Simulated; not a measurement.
# V_O (+2) in a 54-atom cell of CaO (Fm-3m)

Wanted: the geometry of V_O at charge +2 in CaO (Fm-3m), and the states that it brings. We take a cell of 54 host atoms with 1 O taken out.

Method: plane-wave PAW DFT, r2SCAN; relaxation and single points of a defect supercell at fixed charge in a uniform background.

## 1. The structure

The cell holds 53 atoms: 27 Ca and 26 O. Its edges and angles: a = 10.325 Å, b = 10.325 Å, c = 10.325 Å, α = 60.0°, β = 60.0°, γ = 60.0°. It derives from CaO (space group Fm-3m). Nearest the centre at fractional (0.500, 0.500, 0.500): Ca28 at 2.43 Å, Ca32 at 2.43 Å, Ca44 at 2.43 Å, Ca34 at 2.43 Å, Ca50 at 2.43 Å, Ca46 at 2.43 Å, O12 at 3.44 Å, O16 at 3.44 Å. The cell carries charge +2.

Known beforehand: the electronic dielectric constant, 3.85, and the static one, 16.67, computed on the host (DFPT, PBEsol, on the r2SCAN cell), and a cell off the functional's own equilibrium shifts the ionic part.

The relaxed host is scaled by +1.5 % along all axes; the dielectric constants are those of the unstrained host.

The cell's shortest repeat is 10.3 Å.

## 2. Relaxation, r2SCAN

Each atom starts 0.05 Å or so off its site in a random direction: a symmetric start keeps its symmetry, and would miss off-centre moves and Jahn–Teller distortions. Forces are taken at one point at (¼, ¼, ¼). The cell holds 2 electrons fewer than the neutral one, with a uniform background that keeps it neutral on the whole.

qp2.relax/input.yaml

```yaml
crystal:
  lattice:
    - [0.0, 7.30097332, 7.30097332]
    - [7.30097332, 0.0, 7.30097332]
    - [7.30097332, 7.30097332, 0.0]
  atoms:
    - { symbol: Ca, position: [0.0, 0.0, 0.0] }
    - { symbol: O, position: [0.16666667, 0.16666667, 0.16666667] }
    - { symbol: Ca, position: [0.0, 0.0, 0.33333333] }
    - { symbol: O, position: [0.16666667, 0.16666667, 0.5] }
    - { symbol: Ca, position: [0.0, 0.0, 0.66666667] }
    - { symbol: O, position: [0.16666667, 0.16666667, 0.83333333] }
    - { symbol: Ca, position: [0.0, 0.33333333, 0.0] }
    - { symbol: O, position: [0.16666667, 0.5, 0.16666667] }
    - { symbol: Ca, position: [0.0, 0.33333333, 0.33333333] }
    - { symbol: O, position: [0.16666667, 0.5, 0.5] }
    - { symbol: Ca, position: [0.0, 0.33333333, 0.66666667] }
    - { symbol: O, position: [0.16666667, 0.5, 0.83333333] }
    - { symbol: Ca, position: [0.0, 0.66666667, 0.0] }
    - { symbol: O, position: [0.16666667, 0.83333333, 0.16666667] }
    - { symbol: Ca, position: [0.0, 0.66666667, 0.33333333] }
    - { symbol: O, position: [0.16666667, 0.83333333, 0.5] }
    - { symbol: Ca, position: [0.0, 0.66666667, 0.66666667] }
    - { symbol: O, position: [0.16666667, 0.83333333, 0.83333333] }
    - { symbol: Ca, position: [0.33333333, 0.0, 0.0] }
    - { symbol: O, position: [0.5, 0.16666667, 0.16666667] }
    - { symbol: Ca, position: [0.33333333, 0.0, 0.33333333] }
    - { symbol: O, position: [0.5, 0.16666667, 0.5] }
    - { symbol: Ca, position: [0.33333333, 0.0, 0.66666667] }
    - { symbol: O, position: [0.5, 0.16666667, 0.83333333] }
    - { symbol: Ca, position: [0.33333333, 0.33333333, 0.0] }
    - { symbol: O, position: [0.5, 0.5, 0.16666667] }
    - { symbol: Ca, position: [0.33333333, 0.33333333, 0.33333333] }
    - { symbol: Ca, position: [0.33333333, 0.33333333, 0.66666667] }
    - { symbol: O, position: [0.5, 0.5, 0.83333333] }
    - { symbol: Ca, position: [0.33333333, 0.66666667, 0.0] }
    - { symbol: O, position: [0.5, 0.83333333, 0.16666667] }
    - { symbol: Ca, position: [0.33333333, 0.66666667, 0.33333333] }
    - { symbol: O, position: [0.5, 0.83333333, 0.5] }
    - { symbol: Ca, position: [0.33333333, 0.66666667, 0.66666667] }
    - { symbol: O, position: [0.5, 0.83333333, 0.83333333] }
    - { symbol: Ca, position: [0.66666667, 0.0, 0.0] }
    - { symbol: O, position: [0.83333333, 0.16666667, 0.16666667] }
    - { symbol: Ca, position: [0.66666667, 0.0, 0.33333333] }
    - { symbol: O, position: [0.83333333, 0.16666667, 0.5] }
    - { symbol: Ca, position: [0.66666667, 0.0, 0.66666667] }
    - { symbol: O, position: [0.83333333, 0.16666667, 0.83333333] }
    - { symbol: Ca, position: [0.66666667, 0.33333333, 0.0] }
    - { symbol: O, position: [0.83333333, 0.5, 0.16666667] }
    - { symbol: Ca, position: [0.66666667, 0.33333333, 0.33333333] }
    - { symbol: O, position: [0.83333333, 0.5, 0.5] }
    - { symbol: Ca, position: [0.66666667, 0.33333333, 0.66666667] }
    - { symbol: O, position: [0.83333333, 0.5, 0.83333333] }
    - { symbol: Ca, position: [0.66666667, 0.66666667, 0.0] }
    - { symbol: O, position: [0.83333333, 0.83333333, 0.16666667] }
    - { symbol: Ca, position: [0.66666667, 0.66666667, 0.33333333] }
    - { symbol: O, position: [0.83333333, 0.83333333, 0.5] }
    - { symbol: Ca, position: [0.66666667, 0.66666667, 0.66666667] }
    - { symbol: O, position: [0.83333333, 0.83333333, 0.83333333] }
  host:
    repeats: [3, 3, 3]
    atoms:
      - { symbol: Ca, position: [0.0, 0.0, 0.0] }
      - { symbol: O, position: [0.5, 0.5, 0.5] }
total_charge: 2
basis:
  ecutwfc: 500
  xc_grid: 2
hamiltonian:
  xc: r2scan
  pseudopotentials: { kind: paw, paw: { folder: soft_1 } }
kpoints:
  mp_grid: { grid: [1, 1, 1], shift: [0.25, 0.25, 0.25] }
scf:
  occupations: { method: fixed }
  max_iter: 60
output:
  forces: true
  charged_corrections:
    epsilon: 3.85
    static_epsilon: 16.67
    defect_position: [0.5, 0.5, 0.5]
relax:
  f_tol: 0.02
  max_steps: 80
  random_displacement: { amplitude: 0.05, seed: 8288 }
checkpoint:
  write: "../qp2.relax.run"
  compress: false
  write_wavefunctions: true
  write_every: 100000
```

Launch:

```
dft run input.yaml --threads 4 --pin off --max-ram 15073MiB --backend cpu --events-out ev --progress --plain --runs-dir out
```

Numbers of over 12 decimals in the logs are rounded to 6 here.

Output:

```text
[... repeated set-up lines and file paths are left out, and long positions are rounded to six places ...]
Engine: dft, aarch64-unknown-linux-gnu
Pseudopotentials: kind: paw
Pseudopotential: Ca, paw, valence charge 10, recommended cutoff 500 eV (meta_gga), soft_1/Ca.paw
Pseudopotential: O, paw, valence charge 6, recommended cutoff 500 eV (meta_gga), soft_1/O.paw
Functional definition: r2SCAN
  parameter k0 = 0.174
  parameter k1 = 0.065
  parameter a1 = 4.9479
  exchange = r2scan_x(k0 = k0, k1 = k1, a1 = a1)
  correlation = r2scan_c
Crystal: 53 atoms, lattice volume = 778.345 Å³
Basis set: ecut = 500 eV, 19795 PW (Γ), exchange–correlation on 160×160×160 points (8 copies of the dense FFT grid, shifted against one another)
Bands: 265, of which v1, the nominal top of the filled ones, is band 212 counted from 1 (211 counted from 0)
Symmetry: 1 space group operations
k-points: 1
Non-local potential: Ca, projectors of the file, l = 0: 3, l = 1: 2, l = 2: 2
Non-local potential: O, projectors of the file, l = 0: 2, l = 1: 2, l = 2: 1
PAW form: soft (Blöchl's): semilocal exchange-correlation on the pseudo side does not see the compensation charge
PAW frozen core: Ca, regenerated for the run's functional (the file was generated under x = pbe(κ = 0.804, μ = 0.219515), c = pbe(β = 0.066725))
PAW frozen core: O, regenerated for the run's functional (the file was generated under x = pbe(κ = 0.804, μ = 0.219515), c = pbe(β = 0.066725))
PAW one-centre angular grid: Ca, 302 points (default); XC on 160 Gauss nodes
PAW one-centre angular grid: O, 302 points (default); XC on 160 Gauss nodes
Initial density: superposition of atomic densities (chi_scale 0.1, normalization cell, long waves kept (reshape's long-wave potential 0.33 eV rms))
Initial wavefunctions: pseudopotential atomic-orbital guess
Functional: x = r2scan, c = r2scan; τ floored in thin density (d = 2e-4 eV/Å³)
SCF iter   1: F=—  HF=-64089.779448 eV  |F-HF|=—  |Δ(HF+E_count)|=         —  Δρ=8.76e-2  dr2=5.41e1  dr2_τ=1.17e0  ethr=3.10e-3  ⟨swp⟩=13.0  Hψ=1097  notcnv=0  defer=50
preconditioner: auto → Resta (q_TF=auto, 2.466 Å⁻¹)  ε∞=3.0  [insulator: Δε(μ)=0.544 eV  Ē_g=18.216 eV  n_scr=180 (ndim 8)  ℏωp=25.6 eV  f_vac=0.000  ε∞_Penn≈3.0]
SCF iter   2: F=—  HF=-64083.386978 eV  |F-HF|=—  |Δ(HF+E_count)|=    6.39e0  Δρ=3.89e-2  dr2=1.46e1  dr2_τ=1.81e0  ethr=3.10e-3  ⟨swp⟩=3.0  Hψ=502  notcnv=0  defer=49
SCF iter   3: F=—  HF=-64082.124505 eV  |F-HF|=—  |Δ(HF+E_count)|=    1.26e0  Δρ=1.85e-2  dr2=3.02e0  dr2_τ=2.01e-1  ethr=3.10e-3  ⟨swp⟩=5.0  Hψ=333  notcnv=0  defer=51
SCF iter   4: F=—  HF=-64083.065237 eV  |F-HF|=—  |Δ(HF+E_count)|=   9.41e-1  Δρ=5.33e-3  dr2=2.01e-1  dr2_τ=1.54e-2  ethr=7.12e-4  ⟨swp⟩=5.0  Hψ=509  notcnv=0  defer=51
SCF iter   5: F=—  HF=-64083.124406 eV  |F-HF|=—  |Δ(HF+E_count)|=   5.92e-2  Δρ=2.98e-3  dr2=5.97e-2  dr2_τ=6.84e-3  ethr=4.75e-5  ⟨swp⟩=5.0  Hψ=473  notcnv=0  defer=51
SCF iter   6: F=—  HF=-64083.115423 eV  |F-HF|=—  |Δ(HF+E_count)|=   8.98e-3  Δρ=6.73e-4  dr2=3.41e-3  dr2_τ=3.50e-4  ethr=1.41e-5  ⟨swp⟩=2.0  Hψ=311  notcnv=0  defer=51
SCF iter   7: F=—  HF=-64083.118197 eV  |F-HF|=—  |Δ(HF+E_count)|=   2.77e-3  Δρ=2.36e-4  dr2=3.61e-4  dr2_τ=4.32e-5  ethr=8.05e-7  ⟨swp⟩=5.0  Hψ=455  notcnv=0  defer=51
SCF iter   8: F=—  HF=-64083.118605 eV  |F-HF|=—  |Δ(HF+E_count)|=   4.08e-4  Δρ=1.79e-4  dr2=2.31e-4  dr2_τ=2.13e-5  ethr=8.52e-8  ⟨swp⟩=2.0  Hψ=430  notcnv=0  defer=51
SCF iter   9: F=—  HF=-64083.118584 eV  |F-HF|=—  |Δ(HF+E_count)|=   2.10e-5  Δρ=4.53e-5  dr2=2.41e-5  dr2_τ=1.47e-6  ethr=5.44e-8  ⟨swp⟩=2.0  Hψ=314  notcnv=0  defer=51
SCF iter  10: F=-64083.118593 eV  HF=-64083.118592 eV  |F-HF|=9.10e-7  |Δ(HF+E_count)|=   8.36e-6  Δρ=1.60e-5  dr2=2.99e-6  dr2_τ=1.37e-7  ethr=2.36e-9  ⟨swp⟩=4.0  Hψ=879  notcnv=0
SCF 1 converged in 10 iterations: F = -64083.118593 eV  dr2 = 2.99e-6
  greatest PAW one-centre occupation: 0.995 electrons in one spin orbital (limit 2), on the Ca atom at site 47 (counted from 0), in its partial waves of l = 0
relax step   1: F+E_penalty+E_count = -64083.11859327 eV  Δ(F+E_penalty+E_count) = +0.000e0 eV  max|allowed force component| = 3.035e0 eV/Å  Δτ_max = 0.0000 Å  (10 SCF iters, dr2 threshold 1.00e-5 eV, accepted)
[... the SCF cycles and remarks between the steps are left out from here to the last step ...]
relax step   2: F+E_penalty+E_count = -64085.45071157 eV  Δ(F+E_penalty+E_count) = -2.332e0 eV  max|allowed force component| = 7.898e-1 eV/Å  Δτ_max = 0.1950 Å  (6 SCF iters, dr2 threshold 1.00e-4 eV, accepted)
relax step   3: F+E_penalty+E_count = -64085.71428033 eV  Δ(F+E_penalty+E_count) = -2.636e-1 eV  max|allowed force component| = 1.391e-1 eV/Å  Δτ_max = 0.0840 Å  (6 SCF iters, dr2 threshold 3.90e-5 eV, accepted)
relax step   4: F+E_penalty+E_count = -64085.71933242 eV  Δ(F+E_penalty+E_count) = -5.052e-3 eV  max|allowed force component| = 5.046e-3 eV/Å  Δτ_max = 0.0116 Å  (6 SCF iters, dr2 threshold 1.21e-6 eV, accepted)
iter 1 solved again at ethr=8.50e-11 eV; its pass at ethr=3.10e-3 eV (dr2=3.60e-7 eV) is discarded
SCF iter   1: F=—  HF=-64085.719333 eV  |F-HF|=—  |Δ(HF+E_count)|=         —  Δρ=7.21e-6  dr2=3.58e-7  dr2_τ=3.91e-8  ethr=8.50e-11  ⟨swp⟩=1.0  Hψ=645  notcnv=0  defer=49
SCF iter   2: F=-64085.719333 eV  HF=-64085.719333 eV  |F-HF|=5.57e-9  |Δ(HF+E_count)|=   1.45e-8  Δρ=2.73e-6  dr2=6.72e-8  dr2_τ=1.14e-8  ethr=2.36e-11  ⟨swp⟩=2.0  Hψ=756  notcnv=0
SCF 5 converged in 2 iterations: F = -64085.719333 eV  dr2 = 6.72e-8
relax step   5: F+E_penalty+E_count = -64085.71933258 eV  Δ(F+E_penalty+E_count) = -1.595e-7 eV  max|allowed force component| = 4.932e-3 eV/Å  Δτ_max = 0.0000 Å  (2 SCF iters, accepted)
NSCF: frozen V_eff on 1 k-points
the band table was solved once a step of the walk had ended and its energy, with any forces and stress, was formed, with the checks that follow a solve (1223 applications of the Hamiltonian). They found nothing against the state; [...]
iter 1 solved again at ethr=1.57e-11 eV; its pass at ethr=3.10e-3 eV (dr2=6.65e-8 eV) is discarded
SCF iter   1: F=—  HF=-64085.719333 eV  |F-HF|=—  |Δ(HF+E_count)|=         —  Δρ=2.73e-6  dr2=6.72e-8  dr2_τ=1.14e-8  ethr=1.57e-11  ⟨swp⟩=1.0  Hψ=736  notcnv=0
SCF iter   2: F=-64085.719333 eV  HF=-64085.719333 eV  |F-HF|=7.57e-9  |Δ(HF+E_count)|=   1.17e-8  Δρ=1.43e-6  dr2=2.35e-8  dr2_τ=1.39e-9  ethr=1.57e-11  ⟨swp⟩=3.0  Hψ=578  notcnv=0
SCF 6 converged in 2 iterations: F = -64085.719333 eV  dr2 = 2.35e-8
NSCF: frozen V_eff on 1 k-points
the band table was solved once a step of the walk had ended and its energy, with any forces and stress, was formed, with the checks that follow a solve (875 applications of the Hamiltonian). They found nothing against the state; [...]
SCF converged after 2 iterations
Free energy (F): -64085.719333 eV
Harris-Foulkes:  -64085.719333 eV  (|F-HF|=7.57e-9)
Internal energy: -64085.719333 eV  (E = F + TS)
E sigma→0 (E₀):  -64085.719333 eV
Fermi energy:    6.857452 eV
--- Per-component energies (eV) ---
  E_band       = -3306.815256
  E_kinetic    = 11289.989427
  E_local      = -25143.591382  (includes V_loc(G=0)·N_el)
  E_nonlocal   = 3754.578170
  E_hartree    = 8459.860570
  E_xc         = -5305.563638
  E_vxc        = -7556.119758  (∫ρ·V_xc dr)
  E_paw        = -27794.202677  (= ΣΔE_a)
  E_vpaw       = -3038.046485  (= ΣTr[D̂ρ^β])
  E_aug_tail   = 0.006225  (compensation charges beyond the density's cutoff)
  E_vtau       = 466.648625  (kinetic-family band-sum trace: ∫τ·v_τ [+ j·A + Jᵃ·Aᵃ] dr)
  E_ewald      = -29340.007588
  E_core_change = -6.788439  (= ΣΔE_core)
  E_smearing   = -0.000000  (= −TS)
  E_closure    = -0.000000  (closes the sum)
  E_deformation_potential = 36.697160  (in the stress; not in F)
  Σ components = -64085.719333   (vs F -64085.719333, Δ=0.00e0)
--- Forces (eV/Å), atoms counted from 1 ---
  atom   1  Ca    -0.00016522    -0.00037644    -0.00084737
  atom   2  O      0.00019221     0.00089702     0.00065350
  [... 9 atoms left out ...]
  atom  12  O     -0.00056016    -0.00012607     0.00068516
  [... 3 atoms left out ...]
  atom  16  O     -0.00148087     0.00145981     0.00124134
  [... 11 atoms left out ...]
  atom  28  Ca     0.00182797    -0.00041420     0.00201684
  atom  29  O     -0.00079220    -0.00011186     0.00040135
  [... 1 atom left out ...]
  atom  31  O     -0.00051772     0.00109705    -0.00087568
  atom  32  Ca     0.00052558     0.00518353     0.00025763
  [... 1 atom left out ...]
  atom  34  Ca    -0.00312909    -0.00025425    -0.00063372
  [... 9 atoms left out ...]
  atom  44  Ca     0.00367474     0.00002650     0.00012104
  [... 1 atom left out ...]
  atom  46  Ca     0.00033429    -0.00279672    -0.00149067
  [... 3 atoms left out ...]
  atom  50  Ca    -0.00055696    -0.00018686    -0.00179375
  [... 3 atoms left out ...]
  max |Σ_I F_I| component: 1.08e-2 eV/Å
--- Charged-cell corrections in eV (Makov–Payne, q = +2.000 e, ε = 16.670) ---
  F (periodic)     = -64085.719333  (uncorrected; the corrections below are reported, never added to it)
  E_corr1          = +0.542452  (monopole, q²α_M/2εL)
  F Makov-Payne    = -64085.176880  (F + E_corr1; no measured alignment; for a localised charge, not one spread in a band: unchecked)
  no potential alignment in this run, which stands beside a crystal: run the host's input off dft write-host-input, and read the two finished runs by dft place-levels (neither reads a slab, a wire or a sheet, whose cell leaves a vacuum)
--- Band table (eV) ---
  k-point 0: bands = ["-32.4336", "-32.4207", "-32.4189", "-32.4188", [... 257 left out ...] "14.9746", "14.9747", "15.0107", "15.0410"]
--- Relaxed structure (5 steps of the walk, 5 accepted, 0 SCFs on fresh bases) ---
  F+E_penalty+E_count = -64085.71933258 eV   max|allowed force component| = 4.932e-3 eV/Å
  atoms:
    - { symbol: Ca, position: [-0.000536, 9.168716423791937e-5, -0.000624] }
    - { symbol: O, position: [0.165405, 0.166067, 0.165334] }
    [... 9 atoms left out ...]
    - { symbol: O, position: [0.171623, 0.500081, 0.827159] }
    [... 3 atoms left out ...]
    - { symbol: O, position: [0.171564, 0.827914, 0.499366] }
    [... 11 atoms left out ...]
    - { symbol: Ca, position: [0.318518, 0.319137, 0.680273] }
    - { symbol: O, position: [0.499408, 0.500071, 0.827105] }
    [... 1 atom left out ...]
    - { symbol: O, position: [0.499409, 0.827917, 0.171534] }
    - { symbol: Ca, position: [0.318479, 0.681049, 0.318400] }
    [... 1 atom left out ...]
    - { symbol: Ca, position: [0.318437, 0.681043, 0.680302] }
    [... 9 atoms left out ...]
    - { symbol: Ca, position: [0.680392, 0.319138, 0.318408] }
    [... 1 atom left out ...]
    - { symbol: Ca, position: [0.680415, 0.319091, 0.680302] }
    [... 3 atoms left out ...]
    - { symbol: Ca, position: [0.680367, 0.681017, 0.318382] }
    [... 3 atoms left out ...]
```

The job ended after 71 s (4 threads of Arm Neoverse V2, shared host; peak memory 1.9 GiB; 4.5 min of CPU time).

Relaxation path:

| step | energy less that of the first step (eV) | largest force component (eV/Å) |
| --- | --- | --- |
| 1 | 0.0000 | 3.0346 |
| 2 | -2.3321 | 0.7898 |
| 3 | -2.5957 | 0.1391 |
| 4 | -2.6007 | 0.0050 |
| 5 | -2.6007 | 0.0049 |

The atoms that moved most (Å, from the sites as typed, ahead of the random displacement, the mean shift of all atoms taken out):

| atom | dx | dy | dz | length |
| --- | --- | --- | --- | --- |
| Ca46 | 0.000 | 0.209 | 0.000 | 0.209 |
| Ca34 | 0.209 | 0.000 | 0.000 | 0.209 |
| Ca32 | 0.000 | -0.209 | 0.000 | 0.209 |
| Ca44 | -0.208 | 0.000 | 0.000 | 0.208 |
| Ca50 | 0.000 | 0.000 | 0.208 | 0.208 |
| Ca28 | 0.000 | 0.000 | -0.208 | 0.208 |
| O33 | -0.041 | 0.000 | -0.041 | 0.058 |
| O26 | 0.041 | 0.041 | 0.000 | 0.058 |

The largest force component ends at 0.0049 eV/Å, within the tolerance of 0.02 eV/Å. The energy fell by 2.60 eV, counted from the randomly displaced start.

The atoms nearest to the centre after the run:

| atom | distance (Å) |
| --- | --- |
| Ca46 | 2.634 |
| Ca34 | 2.638 |
| Ca50 | 2.638 |
| Ca28 | 2.645 |
| Ca44 | 2.646 |
| Ca32 | 2.651 |
| O29 | 3.375 |
| O45 | 3.375 |
| O33 | 3.378 |
| O24 | 3.381 |
| O39 | 3.381 |
| O12 | 3.384 |
| O43 | 3.385 |
| O16 | 3.388 |
| O31 | 3.389 |
| O22 | 3.390 |

(Continued in part 2 of 2.)

[Logs are printed without paths, hosts, clocks, repeated set-up lines and the standing remarks that a program may print on its own settings, such as how far it seeks lower states.]

[Hosts, paths, dates, database ids (printed as entryN), source tags and the programs' standing remarks are cut or masked in the printed files.]

[A defect's name tells the site on which it was built; relaxed atoms can leave that site.]

[For some hosts the program warned that the k-mesh of the response run may be too coarse for force constants and the static dielectric constant; such warnings are not shown here.]
